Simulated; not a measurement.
# The self-interstitial C_i (6-fold void) in SiC (P6_3mc) at charge −1, part 2 of 2

Aim: the structure, spin and electronic states of C_i (6-fold void) in SiC (P6_3mc) with charge −1. The model is a cell of 108 host atoms with 1 C put in.

Plane-wave PAW DFT, r2SCAN; relaxation and single points of a defect supercell at fixed charge in a uniform background.

So far. Step 2 (Relaxation, r2SCAN): Among the atoms that came to bonding distance: C11–C109 1.43 Å (from 2.38).

### 3. Single point

Level of this step: plane-wave PAW DFT, r2SCAN; single point of a charged defect supercell on the structure relaxed with r2SCAN; PAW set soft_1.

The relaxed structure is kept and the sampling changed to a 2×2×2 shifted mesh. This run also reports how far each state near the gap is spread, and the spin density at the nuclei.

The sampling is now a 2×2×2 shifted mesh.

Input file qm1_M1.point/input.yaml:

```yaml
crystal:
  checkpoint: "../qm1_M1.relax.run"
  host: checkpoint
total_charge: -1
basis:
  ecutwfc: 500
  xc_grid: 2
hamiltonian:
  xc: r2scan
  pseudopotentials: { kind: paw, paw: { folder: soft_1 } }
kpoints:
  mp_grid: { grid: [2, 2, 2], shift: [0.5, 0.5, 0.5] }
magnetization:
  spin_polarized: true
  initial_magnetization: 1
  spin_locking: { lock_magnetization: hard }
scf:
  occupations: { method: fermi_dirac, width: 0.01 }
  max_iter: 80
output:
  forces: true
  eigenvalues: true
  charged_corrections:
    epsilon: [7.09, 7.09, 7.35]
    static_epsilon: [10.43, 10.43, 10.95]
    defect_position: [0.111111, 0.222222, 0.437048]
  eigenstates: { localisation: true }
  populations: true
  efg: {}
checkpoint:
  read: "../qm1_M1.relax.run"
  write: "../qm1_M1.point.run"
  compress: false
  write_wavefunctions: false
  write_every: 100000
```

The run is started by

```console
$ dft run input.yaml --threads 4 --pin off --max-ram 15073MiB --backend cpu --events-out ev --progress --plain --runs-dir out
```

Numbers of over 12 decimals in the logs are rounded to 6 here.

The log of the run:

```text
[...]
crystal.checkpoint: the structure is that of <dir>, a `relax` run, at its step 21: its result, under r2scan at a charge of -1 e; 109 atoms read, 0 with a starting moment; crystal.structure_sha256 for this input is
[...]
Crystal: 109 atoms, lattice volume = 1116.095 Å³
Basis set: ecut = 500 eV, 28399 PW (Γ), exchange–correlation on 144×144×240 points (8 copies of the dense FFT grid, shifted against one another)
Bands: 328, of which v1, the nominal top of the filled ones, is band 219 counted from 1 (218 counted from 0)
Symmetry: 1 space group operations
[...]
k-points: 4 of 8 (time reversal used)
[...]
Stability of the state it starts from, as read at its close in the collinear treatment: not read, because the mixer in use, unlike msr1, does not test its closes by its own steps (another_mixer); its run was given moments
Starting moments: Σ|m| = 1 μB on 109 of 109 sites; this step starts from the density that it was given
[...]
SCF iter  10: F=-48365.194741 eV  HF=-48365.194741 eV  |F-HF|=4.55e-9  |Δ(HF+E_count)|=   2.74e-8  Δρ=7.99e-7 (↑7.99e-7 ↓7.89e-7)  dr2=2.24e-8  dr2_τ=9.61e-11  dr2_m=1.82e-10  M=1.000 μB ∫|m|=1.154 μB  ethr=1.58e-11  ⟨swp⟩=4.0  Hψ=6978  notcnv=0
SCF 1 converged in 10 iterations: F = -48365.194741 eV  dr2 = 2.24e-8
[...]
this state was not tested for a lower state beside it, because the mixer in use, unlike msr1, does not test its closes by its own steps (another_mixer; see scf.mixing.algorithm and scf.lower_state_search)
SCF converged after 10 iterations
Magnetization: 1.0000 μB (219.0000 up, 218.0000 down)
Absolute magnetization: 1.1568 μB (∫|ρ↑−ρ↓|, with the PAW one-centre terms)
[...]
Per-site moments (μB) at R_I (Å): [(0.000379268, 0.776395), (0.0059033, 0.783118), (0.013814, 0.731773), [... 106 left out ...]
Free energy (F): -48365.194741 eV
[...]
Internal energy: -48365.194741 eV  (E = F + TS)
E sigma→0 (E₀):  -48365.194741 eV
Fermi energy:    11.572493 (↑ 11.603674, ↓ 11.572493) eV
[...]
--- Forces (eV/Å), atoms counted from 1 ---
  atom   1  Si     0.03774343    -0.01362780     0.03657600
  atom   2  Si    -0.02855742    -0.00023125     0.04010525
  [... 2 atoms left out ...]
  atom   5  Si    -0.19818356    -0.23451491    -0.07150333
  [... 2 atoms left out ...]
  atom   8  C      0.11884086     0.04441842     0.01983151
  [... 5 atoms left out ...]
  atom  14  Si    -0.09263281     0.04422912     0.05144481
  [... 2 atoms left out ...]
  atom  17  Si     0.03007125    -0.06122045     0.03723468
  [... 2 atoms left out ...]
  atom  20  C      0.09141097    -0.05966198    -0.05139630
  [... 2 atoms left out ...]
  atom  23  C     -0.03301357    -0.01899704    -0.06845352
  [... 29 atoms left out ...]
  atom  53  Si     0.04448008     0.17727673    -0.00354813
  [... 2 atoms left out ...]
  atom  56  C      0.05423578    -0.18390504     0.14901921
  [... 52 atoms left out ...]
  atom 109  C      0.29722547    -0.15925198     0.28636662
  max |Σ_I F_I| component: 3.14e-3 eV/Å
--- PAW observables at the nuclei: V_zz in 10²¹ V/m², potentials from the cell's mean, atoms counted from 1 ---
  [... 2 lines on atoms farther from the defect left out ...]
  atom   2  Si V_zz =    +2.379194   η = 0.4577   by run symmetry: allowed
            electrostatic potential = -1361.384495 V   contact ρ = 12850.862043 e/Å³   contact ρ_s (e/Å³): all electrons -0.110754, valence -0.106573
  [... 4 lines on atoms farther from the defect left out ...]
  atom   5  Si V_zz =    -4.021641   η = 0.0859   by run symmetry: allowed
[...]
atom   8  C  V_zz =    +1.094952   η = 0.7166   by run symmetry: allowed
[...]
atom  14  Si V_zz =    -1.010202   η = 0.4282   by run symmetry: allowed
[...]
atom  17  Si V_zz =    +0.717027   η = 0.6497   by run symmetry: allowed
[...]
atom  20  C  V_zz =    +0.208203   η = 0.2530   by run symmetry: allowed
[...]
atom  23  C  V_zz =    -0.281105   η = 0.1796   by run symmetry: allowed
[...]
atom  53  Si V_zz =    -2.793072   η = 0.3408   by run symmetry: allowed
[...]
atom  56  C  V_zz =    -0.566922   η = 0.8437   by run symmetry: allowed
[...]
atom 109  C  V_zz =    +3.762240   η = 0.6558   by run symmetry: allowed
[...]
F Makov-Payne    = n/a  (the rows are of the electrons' constant alone; dft place-levels tells what screens the charge)
[...]
--- Band table (eV; the first three rows and the last of 8) ---
[...]
[... further k-points left out ...]
--- Löwdin populations: 109 sites ---
  site symbol       q [e]    m [muB]
     0     Si      2.9410     0.0011
     1     Si      2.9524     0.0208
  [... 2 atoms left out ...]
     4     Si      2.9437    -0.0188
  [... 2 atoms left out ...]
     7      C      4.9720     0.0364
  [... 5 atoms left out ...]
    13     Si      2.9369     0.0014
  [... 2 atoms left out ...]
    16     Si      2.9407     0.0004
  [... 2 atoms left out ...]
    19      C      4.9836     0.0030
  [... 2 atoms left out ...]
    22      C      4.9734     0.0086
  [... 29 atoms left out ...]
    52     Si      2.8574    -0.0084
  [... 2 atoms left out ...]
    55      C      4.9888     0.0142
  [... 52 atoms left out ...]
   108      C      4.6156     0.6015
  spilling = 0.010521 (of n_electrons = 437.000000)
```

It took 8 min on 4 threads of Arm Neoverse V2, shared host; peak memory 9.2 GiB; 30 min of CPU time.

Under r2SCAN at a 2×2×2 shifted mesh the largest force component on this structure is 0.36 eV/Å, so it isn't at rest in these settings.

States next to the filling edge at the first k-point, on the run's own zero (eigenstates.tsv). The participation number counts the atoms that a state is spread over, of 109; bands count from 0.

| spin | band | energy (eV) | occupation | participation | largest share on | share |
| --- | --- | --- | --- | --- | --- | --- |
| down | 212 | 8.893 | 1.00 | 72.1 | C68 | 0.04 |
| down | 213 | 8.974 | 1.00 | 66.3 | C10 | 0.05 |
| down | 214 | 9.025 | 1.00 | 73.9 | C92 | 0.03 |
| down | 215 | 9.194 | 1.00 | 78.6 | C83 | 0.02 |
| down | 216 | 9.390 | 1.00 | 16.3 | C109 | 0.16 |
| down | 217 | 11.191 | 1.00 | 8.2 | C11 | 0.24 |
| down | 218 | 12.041 | 0.00 | 16.0 | C109 | 0.23 |
| down | 219 | 12.313 | 0.00 | 82.3 | Si76 | 0.02 |
| down | 220 | 12.475 | 0.00 | 77.2 | C109 | 0.06 |
| down | 221 | 12.623 | 0.00 | 81.5 | Si75 | 0.02 |
| down | 222 | 12.685 | 0.00 | 87.6 | C109 | 0.04 |
| up | 213 | 8.964 | 1.00 | 66.9 | C10 | 0.05 |
| up | 214 | 9.013 | 1.00 | 74.2 | C92 | 0.03 |
| up | 215 | 9.172 | 1.00 | 76.9 | C83 | 0.03 |
| up | 216 | 9.285 | 1.00 | 22.3 | C109 | 0.13 |
| up | 217 | 10.843 | 1.00 | 6.7 | C109 | 0.35 |
| up | 218 | 11.084 | 1.00 | 8.1 | C11 | 0.24 |
| up | 219 | 12.299 | 0.00 | 81.7 | Si76 | 0.02 |
| up | 220 | 12.393 | 0.00 | 85.0 | Si64 | 0.02 |
| up | 221 | 12.609 | 0.00 | 83.6 | Si5 | 0.02 |
| up | 222 | 12.636 | 0.00 | 86.6 | Si63 | 0.02 |
| up | 223 | 12.938 | 0.00 | 100.8 | Si85 | 0.02 |

Under r2SCAN at the first k-point of a 2×2×2 shifted mesh, the highest filled state is spin down, spread over 8 of 109 atoms, and the lowest empty one, 0.85 eV above it, is spin down, spread over 16 of 109 atoms.

Löwdin populations of the atoms near the centre, and their excess over far atoms of the same element, which can also hold differences between inequivalent host sites (the log counts sites from 0):

| atom | distance from the centre (Å) | electrons | excess |
| --- | --- | --- | --- |
| C109 | 1.48 | 4.616 | -0.367 |
| Si17 | 1.99 | 2.941 | -0.006 |
| Si53 | 2.01 | 2.857 | -0.089 |
| C20 | 2.03 | 4.984 | 0.001 |
| C56 | 2.10 | 4.989 | 0.006 |
| Si5 | 2.10 | 2.944 | -0.003 |
| C8 | 2.17 | 4.972 | -0.010 |
| Si2 | 2.23 | 2.952 | 0.006 |

The largest moments in the atoms' spheres: C109 0.21, C83 0.04, C8 0.02, C11 0.02, C47 0.02, C44 0.01 μB.

Isotropic hyperfine couplings from the contact spin densities (Fermi contact term with core polarisation, no dipolar part), the largest:

| atom | isotope | distance from the centre (Å) | contact spin density (e/Å³) | A (MHz) |
| --- | --- | --- | --- | --- |
| Si41 | 29Si | 3.75 | 0.722 | -95.1 |
| Si3 | 29Si | 4.02 | 0.657 | -86.5 |
| C109 | 13C | 1.48 | 0.502 | 83.6 |
| C83 | 13C | 2.45 | 0.251 | 41.8 |
| C8 | 13C | 2.17 | 0.163 | 27.2 |
| C47 | 13C | 4.91 | 0.144 | 23.9 |
| C44 | 13C | 3.62 | 0.143 | 23.8 |
| Si5 | 29Si | 2.10 | -0.147 | 19.4 |
| C10 | 13C | 3.85 | 0.0988 | 16.5 |
| Si2 | 29Si | 2.23 | -0.111 | 14.6 |

From the caveats of place-levels on the r2SCAN run of this state at a 2×2×2 shifted mesh, each cut to its opening words:

- charge −1 (1 μB): the far atoms show a dipole or second moment of the defect's charge, for which the correction takes or leaves out 0.055 eV: further moments aren't read, and [...]
- charge −1 (1 μB): its sublattices stand up to 0.0271 Å off the host's, which by the two runs' forces adds about +0.01 eV to its energy against the host's, and moves the band [...]
- charge −1 (1 μB): flagged: stability check not made

### 4. What came out

```json
{
 "charge": "−1",
 "total moment": "1.00 μB, locked in the input",
 "energy gained in the first finished relaxation of this state as set up": "7.40 eV, from the start as set up",
 "largest displacement from the places given at the start": "1.48 Å",
 "neighbours of C109": "C 1.43, Si 1.69, Si 1.81, Si 2.38, Si 2.45, C 2.49 Å",
 "highest filled state at the first k-point": "spin down, spread over 8 of 109 atoms",
 "lowest empty state at the first k-point": "0.85 eV above it, spin down, spread over 16 of 109 atoms"
}
```

What this shows: At charge −1 the cell relaxes by 7.40 eV from its start (a figure that depends in part on that start) in its first finished relaxation; after the last one (r2SCAN) atoms stand up to 1.48 Å from the places given at the start; at the first k-point the highest filled state is spread over 8 of 109 atoms and the lowest empty one lies 0.85 eV above it. place-levels (r2SCAN) holds charge −1 at 1 μB, and puts (0/−1) at 2.36 eV and (−1/−2) at 2.59 eV (with band filling) (no change of the lowest state) above the valence top, with a gap of 2.37 eV. The energy fell by 7.403 eV from the randomly displaced start; against the sites as typed, C109 ends farthest off, by 1.48 Å, once the mean shift is taken out. C109 ends 1.48 Å from where it was put, so the defect's name tells the start alone. Against a neutral run at the same places, place-levels reads the difference in charge as narrow (1.37 Å where it is widest against the cell, wide from 1.39 Å); the carrier so read can be that of either run. Limits: r2SCAN makes the gap too small and tends to spread out bound carriers; force components of up to 0.36 eV/Å remain in a run at the final settings.

[Logs are printed without paths, hosts, clocks, repeated set-up lines and the standing remarks that a program may print on its own settings, such as how far it seeks lower states.]

[Hosts, paths, dates, database ids (printed as entryN), source tags and the programs' standing remarks are cut or masked in the printed files.]

[A defect's name tells the site on which it was built; relaxed atoms can leave that site.]

[For some hosts the program warned that the k-mesh of the response run may be too coarse for force constants and the static dielectric constant; such warnings are not shown here.]
